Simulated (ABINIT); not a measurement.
Two runs on RbBr (Fm-3m).

The database entry behind the starting cell differs from later determinations by our own check (about 0.5 % short), so it need not match the best structure at ambient conditions.

It takes space group Fm-3m (No. 225, cubic). The conventional cell has a = 6.854 Å, b = 6.854 Å, c = 6.854 Å, α = 90.00°, β = 90.00°, γ = 90.00°. Rb has 6 Br at 3.43 Å nearest. Br has 6 Rb at 3.43 Å nearest. Farther neighbours and most contacts between anions are not listed.

```xyz
2
Lattice="0.0000 3.4270 3.4270 3.4270 0.0000 3.4270 3.4270 3.4270 0.0000" Properties=species:S:1:pos:R:3 pbc="T T T"
Rb    0.0000    0.0000    0.0000
Br    3.4270    3.4270    3.4270
```

The cell and positions come from the Crystallography Open Database and are kept as given unless a step says otherwise.

The first (ABINIT, G0W0 on PBE, norm-conserving files, 4×4×4 mesh, 61 bands, screening to 106.1 eV, Godby-Needs plasmon pole) moved the gap on the mesh from 4.36 eV to 6.54 eV.

What gap does the second give (ABINIT, evGW on PBE, norm-conserving files, 4×4×4 mesh, 61 bands, screening to 106.1 eV, Godby-Needs plasmon pole, carried to self-consistency)?

7.44 eV, that is +0.90 eV from the first. Updating W too weakens the screening and widens the gap further.

In the updated screening the q = 0 part is built from Kohn-Sham bands under a rigid shift, the other q from the quasiparticle levels.

The many-body steps are scalar-relativistic: spin-orbit coupling is not in them.

Wall times in the study that this comes from, which may hold more runs than are used here (ABINIT, PBE, RbBr, 2 atoms, cutoff 19 Ha), all on 4 MPI ranks of Arm Neoverse V2, shared host:

| run | k-mesh | bands | screening cutoff | frequencies | runs | wall time |
| --- | --- | --- | --- | --- | --- | --- |
| SCF | 6×6×6 | – | – | – | 1 | 4.4 s |
| states at fixed density | 4×4×4 | 69 | – | – | 1 | 14 s |
| screening | 4×4×4 | 61 | 3.9 Ha | plasmon pole | 1 | 6.3 s |
| G0W0 self-energy | 4×4×4 | 61 | 3.9 Ha | plasmon pole | 1 | 3.2 s |
| screening, one cycle | 4×4×4 | 61 | 3.9 Ha | plasmon pole | 8 | 2.6 to 5.6 s each |
| evGW self-energy, one cycle | 4×4×4 | 61 | 3.9 Ha | plasmon pole | 4 | 51 to 52 s each |

Each time is that of one step. Some steps read the files of earlier runs, which need not all be listed here.

[Paths, hosts, dates, memory and timing lines, banners, echoed tables and standing remarks are left out of the program output.]

[Logs are printed without paths, hosts, clocks, repeated set-up lines and the standing remarks that a program may print on its own settings, such as how far it seeks lower states.]

[Runs of the session that timed out or met a known fault of the program may be left out.]

[Hosts, paths, dates, database ids (printed as entryN), source tags and the programs' standing remarks are cut or masked in the printed files.]

[G0W0 gaps are taken among the corrected bands and points alone; a level outside them can change the order at an edge.]

[Where the unnamed code stands beside ABINIT at settings called matched, ABINIT's density can come from a denser mesh and the files from another edition; pairs whose starting gaps differed by over 0.03 eV were left out, so agreement reads better than it is.]
